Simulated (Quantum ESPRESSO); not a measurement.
**Magnetic state of NaFeAs from several starts**

Aim: find out which collinear order of NaFeAs costs least.

Program: Quantum ESPRESSO 7.5. Level of theory: PBE; plane waves with GBRV 1.5 PBE potentials, no spin-orbit coupling. Results are calculated unless marked as measured.

## (1) Set-up

Symmetry: P4/nmm, No. 129, tetragonal system. Conventional cell: a = 3.877 Å, b = 3.877 Å, c = 7.322 Å, α = 90.00°, β = 90.00°, γ = 90.00°. Nearest to Na lie 5 As at 2.94 to 3.14 Å and 4 Fe at 3.26 Å. Fe has 4 As at 2.49 Å and 4 Fe at 2.74 Å and 4 Na at 3.26 Å nearest. Nearest to As lie 4 Fe at 2.49 Å and 5 Na at 2.94 to 3.14 Å. Farther neighbours are not listed.

The cell comes from Materials Project 2023-11-01, a database of computed structures, and need not be the stable phase.

## (2) Start 1: ferro ++

The signs are those of the starting moments on the seeded atoms, the atoms that are given a moment.

The input, pw.in:

```
&CONTROL
  calculation = 'scf'
  prefix = 'pwscf'
  outdir = './tmp'
  pseudo_dir = './pseudo'
  disk_io = 'nowf'
/
&SYSTEM
  ibrav = 0
  celldm(1) = 8
  nat = 6
  ntyp = 3
  ecutwfc = 40
  ecutrho = 280
  nbnd = 43
  occupations = 'smearing'
  smearing = 'fd'
  degauss = 0.00367493
  nspin = 2
  starting_magnetization(1) = 0
  starting_magnetization(2) = 0.175
  starting_magnetization(3) = 0
/
&ELECTRONS
  conv_thr = 1.2d-08
  electron_maxstep = 150
  mixing_beta = 0.3
/
ATOMIC_SPECIES
Na     22.9898 na_pbe_v1.5.uspp.F.UPF
Fe     55.8450 fe_pbe_v1.5.uspp.F.UPF
As     74.9216 as_pbe_v1.uspp.F.UPF
CELL_PARAMETERS alat
   0.9157536549487    0.0000000000000    0.0000000000000
   0.0000000000000    0.9157536549487    0.0000000000000
   0.0000000000000    0.0000000000000    1.7296111017104
ATOMIC_POSITIONS crystal
Na      0.0000000000    0.5000000000    0.3571843000
Na      0.5000000000    0.0000000000    0.6428157000
Fe      0.0000000000    0.0000000000    0.0000000000
Fe      0.5000000000    0.5000000000    0.0000000000
As      0.5000000000    0.0000000000    0.2137191700
As      0.0000000000    0.5000000000    0.7862808300
K_POINTS automatic
8 8 4 0 0 0
```

The run is started by

```
$ OMP_NUM_THREADS=1 mpirun -n 4 pw.x -nk 4 -in pw.in > pw.out
```

The program printed:

```text
Program PWSCF v.7.5 starts

     Message from routine setup:
     using ibrav=0 with symmetry is DISCOURAGED, use correct ibrav instead

     K-points division:     npool     =       4
     Subspace diagonalization in iterative solution of the eigenvalue problem:

     G-vector sticks info
     --------------------
     sticks:   dense  smooth     PW     G-vecs:    dense   smooth      PW
     Sum        1201     673    213                58881    25375    4251

     Using Slab Decomposition

     bravais-lattice index     =            0
     lattice parameter (alat)  =       8.0000  a.u.
     unit-cell volume          =     742.6356 (a.u.)^3
     number of atoms/cell      =            6
     number of atomic types    =            3
     number of electrons       =        60.00
     number of Kohn-Sham states=           43
     kinetic-energy cutoff     =      40.0000  Ry
     charge density cutoff     =     280.0000  Ry
     scf convergence threshold =      1.2E-08
     mixing beta               =       0.3000
     number of iterations used =            8  plain     mixing
     Exchange-correlation= SLA  PW   PBE  PBE
                           (   1   4   3   4   0   0   0)

     celldm(1)=   8.000000  celldm(2)=   0.000000  celldm(3)=   0.000000
     celldm(4)=   0.000000  celldm(5)=   0.000000  celldm(6)=   0.000000

     crystal axes: (cart. coord. in units of alat)
               a(1) = (   0.915754   0.000000   0.000000 )
               a(2) = (   0.000000   0.915754   0.000000 )
               a(3) = (   0.000000   0.000000   1.729611 )

     reciprocal axes: (cart. coord. in units 2 pi/alat)
               b(1) = (  1.091997  0.000000  0.000000 )
               b(2) = (  0.000000  1.091997  0.000000 )
               b(3) = (  0.000000  0.000000  0.578165 )

     PseudoPot. # 1 for Na read from file:
     na_pbe_v1.5.uspp.F.UPF
     Pseudo is Ultrasoft, Zval =  9.0
     Generated by new atomic code, or converted to UPF format
     Using radial grid of  819 points,  5 beta functions with:
                l(1) =   0
                l(2) =   0
                l(3) =   1
                l(4) =   1
                l(5) =   2
     Q(r) pseudized with  8 coefficients,  rinner =    1.250   1.250   1.250
                                                       1.250   1.250

     PseudoPot. # 2 for Fe read from file:
     fe_pbe_v1.5.uspp.F.UPF
     Pseudo is Ultrasoft + core correction, Zval = 16.0
     Generated by new atomic code, or converted to UPF format
     Using radial grid of  861 points,  6 beta functions with:
                l(1) =   0
                l(2) =   0
                l(3) =   1
                l(4) =   1
                l(5) =   2
                l(6) =   2
     Q(r) pseudized with  8 coefficients,  rinner =    1.000   1.000   1.000
                                                       1.000   1.000

     PseudoPot. # 3 for As read from file:
     as_pbe_v1.uspp.F.UPF
     Pseudo is Ultrasoft + core correction, Zval =  5.0
     Generated by new atomic code, or converted to UPF format
     Using radial grid of  875 points,  6 beta functions with:
                l(1) =   0
                l(2) =   0
                l(3) =   1
                l(4) =   1
                l(5) =   2
                l(6) =   2
     Q(r) pseudized with  8 coefficients,  rinner =    1.300   1.300   1.300
                                                       1.300   1.300

     atomic species   valence    mass     pseudopotential
     Na                9.00    22.98980     Na( 1.00)
     Fe               16.00    55.84500     Fe( 1.00)
     As                5.00    74.92160     As( 1.00)

     Starting magnetic structure
     atomic species   magnetization
     Na              0.000
     Fe              0.175
     As              0.000

     16 Sym. Ops., with inversion, found ( 8 have fractional translation)

   Cartesian axes

     site n.     atom                  positions (alat units)
         1        Na     tau(   1) = (   0.0000000   0.4578768   0.6177899  )
         2        Na     tau(   2) = (   0.4578768   0.0000000   1.1118212  )
         3        Fe     tau(   3) = (   0.0000000   0.0000000   0.0000000  )
         4        Fe     tau(   4) = (   0.4578768   0.4578768   0.0000000  )
         5        As     tau(   5) = (   0.4578768   0.0000000   0.3696510  )
         6        As     tau(   6) = (   0.0000000   0.4578768   1.3599601  )

     number of k points=    45  Fermi-Dirac smearing, width (Ry)=  0.0037
                       cart. coord. in units 2pi/alat
        k(    1) = (   0.0000000   0.0000000   0.0000000), wk =   0.0039062
        k(    2) = (   0.0000000   0.0000000   0.1445412), wk =   0.0078125
        k(    3) = (   0.0000000   0.0000000  -0.2890823), wk =   0.0039062
        k(    4) = (   0.0000000   0.1364996   0.0000000), wk =   0.0156250
        k(    5) = (   0.0000000   0.1364996   0.1445412), wk =   0.0312500
        [... 40 further k-points ...]

     Dense  grid:    58881 G-vectors     FFT dimensions: (  40,  40,  75)

     Smooth grid:    25375 G-vectors     FFT dimensions: (  30,  30,  60)

     Check: negative core charge=   -0.000017
     Generating pointlists ...
     new r_m :   0.2860 (alat units)  2.2884 (a.u.) for type    1
     new r_m :   0.2427 (alat units)  1.9419 (a.u.) for type    2
     new r_m :   0.2427 (alat units)  1.9419 (a.u.) for type    3

     Initial potential from superposition of free atoms

     starting charge      57.9869, renormalised to      60.0000
     Starting wfcs are   44 randomized atomic wfcs

     Self-consistent Calculation

     iteration #  1     ecut=    40.00 Ry     beta= 0.30
     Davidson diagonalization with overlap
     ethr =  1.00E-02,  avg # of iterations =  4.8

     total energy              =    -769.89322351 Ry
     estimated scf accuracy    <       6.97298250 Ry

     total magnetization       =     1.96 Bohr mag/cell
     absolute magnetization    =     2.85 Bohr mag/cell

     iteration #  2     ecut=    40.00 Ry     beta= 0.30
     Davidson diagonalization with overlap
     ethr =  1.00E-02,  avg # of iterations =  2.7

     total energy              =    -769.08837792 Ry
     estimated scf accuracy    <      34.00064644 Ry

     total magnetization       =     1.51 Bohr mag/cell
     absolute magnetization    =     2.07 Bohr mag/cell

     iteration #  3     ecut=    40.00 Ry     beta= 0.30
     Davidson diagonalization with overlap
     ethr =  1.00E-02,  avg # of iterations =  2.1

     total energy              =    -771.95442811 Ry
     estimated scf accuracy    <       0.46246290 Ry

     total magnetization       =     3.64 Bohr mag/cell
     absolute magnetization    =     4.07 Bohr mag/cell

     [... further iterations left out ...]

     iteration # 13     ecut=    40.00 Ry     beta= 0.30
     Davidson diagonalization with overlap
     ethr =  6.72E-09,  avg # of iterations =  4.0

     total energy              =    -772.03489928 Ry
     estimated scf accuracy    <       0.00000140 Ry

     total magnetization       =     4.95 Bohr mag/cell
     absolute magnetization    =     5.41 Bohr mag/cell

     iteration # 14     ecut=    40.00 Ry     beta= 0.30
     Davidson diagonalization with overlap
     ethr =  2.34E-09,  avg # of iterations =  2.6

     total energy              =    -772.03490076 Ry
     estimated scf accuracy    <       0.00000013 Ry

     total magnetization       =     4.96 Bohr mag/cell
     absolute magnetization    =     5.42 Bohr mag/cell

     iteration # 15     ecut=    40.00 Ry     beta= 0.30
     Davidson diagonalization with overlap
     ethr =  2.22E-10,  avg # of iterations =  3.8

     total energy              =    -772.03490127 Ry
     estimated scf accuracy    <       0.00000011 Ry

     total magnetization       =     4.96 Bohr mag/cell
     absolute magnetization    =     5.41 Bohr mag/cell

     iteration # 16     ecut=    40.00 Ry     beta= 0.30
     Davidson diagonalization with overlap
     ethr =  1.77E-10,  avg # of iterations =  2.0

     Magnetic moment per site  (integrated on atomic sphere of radius R)
     atom   1 (R=0.286)  charge=  8.2777  magn=  0.0092
     atom   2 (R=0.286)  charge=  8.2777  magn=  0.0092
     atom   3 (R=0.243)  charge= 14.3462  magn=  2.4626
     atom   4 (R=0.243)  charge= 14.3462  magn=  2.4626
     atom   5 (R=0.243)  charge=  2.8171  magn= -0.0540
     atom   6 (R=0.243)  charge=  2.8171  magn= -0.0540

     End of self-consistent calculation

     [... lines left out ...]
     the Fermi energy is     8.0470 ev

!    total energy              =    -772.03490143 Ry
     estimated scf accuracy    <       0.00000001 Ry
     smearing contrib. (-TS)   =      -0.00195940 Ry
     internal energy E=F+TS    =    -772.03294203 Ry

     The total energy is F=E-TS. E is the sum of the following terms:
     one-electron contribution =    -619.78665644 Ry
     hartree contribution      =     328.27585955 Ry
     xc contribution           =    -150.42925741 Ry
     ewald contribution        =    -330.09288774 Ry

     total magnetization       =     4.96 Bohr mag/cell
     absolute magnetization    =     5.42 Bohr mag/cell

     convergence has been achieved in  16 iterations

=------------------------------------------------------------------------------=
   JOB DONE.
=------------------------------------------------------------------------------=
```

Wall time 32 s (4 MPI ranks of AMD EPYC 9R45, shared host); peak memory 0.81 GiB.

Spin moment in the atom's sphere by atom:

| atom | spin moment in the atom's sphere (μB) |
| --- | --- |
| Na1 | 0.01 |
| Na2 | 0.01 |
| Fe3 | 2.46 |
| Fe4 | 2.46 |
| As5 | -0.05 |
| As6 | -0.05 |

Numbers from this step:

- smearing term TS: 0.02666 eV
- magnetization: 4.961 μB
- absolute magnetization: 5.417 μB
- final state: ferromagnetic

Spin density in the ac plane at fractional y = 0.000, with atoms of Na and Fe and As within 0.2 Å of it.

Ten even steps from '_' (0.0 e/Å³) to '@' (4.9 e/Å³), each cell a mean:
```
%%++..__________________::**
::..______________________..
____________________________
____________________________
____________________________
____________________________
____________________________
____________________________
____________________________
____________________________
____________________________
____________________________
____________________________
____________________________
____________________________
____________________________
____________________________
____________________________
____________________________
____________________________
____________________________
____________________________
--::____________________..--
@@##..__________________--%%
```
Columns run along a (3.9 Å), rows up along c (7.3 Å). Atoms in or near the plane, at fractional coordinates: Na at (0.50, 0.64), Fe at (0.00, 0.00), As at (0.50, 0.21).

Valence density in the ac plane at fractional y = 0.000, with atoms of Na and Fe and As within 0.2 Å of it. It is the smooth field of the valence electrons, not physical close to the nuclei.

Ten steps, logarithmic in the rise over the least value, from '0' (0 e/Å³) to '9' (31 e/Å³), each cell a mean:
```
98521000001368
75310000000146
32100000000112
11000000000001
00000000000000
00000001000000
00000234310000
00001478730000
00001589841000
00001478630000
00000133210000
00000000000000
00000000000000
00000000000000
00000011100000
00001111111000
00011222221000
00012111121100
00112124212100
00112113112110
11112211121111
43211122211123
87421111111257
98521100011379
```
Columns run along a (3.9 Å), rows up along c (7.3 Å). Atoms in or near the plane, at fractional coordinates: Na at (0.50, 0.64), Fe at (0.00, 0.00), As at (0.50, 0.21).

(Continued in part 2 of 3.)

[Logs and program files are shortened in this print: banners, set-up blocks, solver, clock and traceback lines can be left out without a mark of their own.]

[Logs are printed without paths, hosts, clocks, repeated set-up lines and the standing remarks that a program may print on its own settings, such as how far it seeks lower states.]

[Hosts, paths, dates, database ids (printed as entryN), source tags and the programs' standing remarks are cut or masked in the printed files.]

[Where a cell is said to come from a database of computed structures, the database is the Materials Project.]
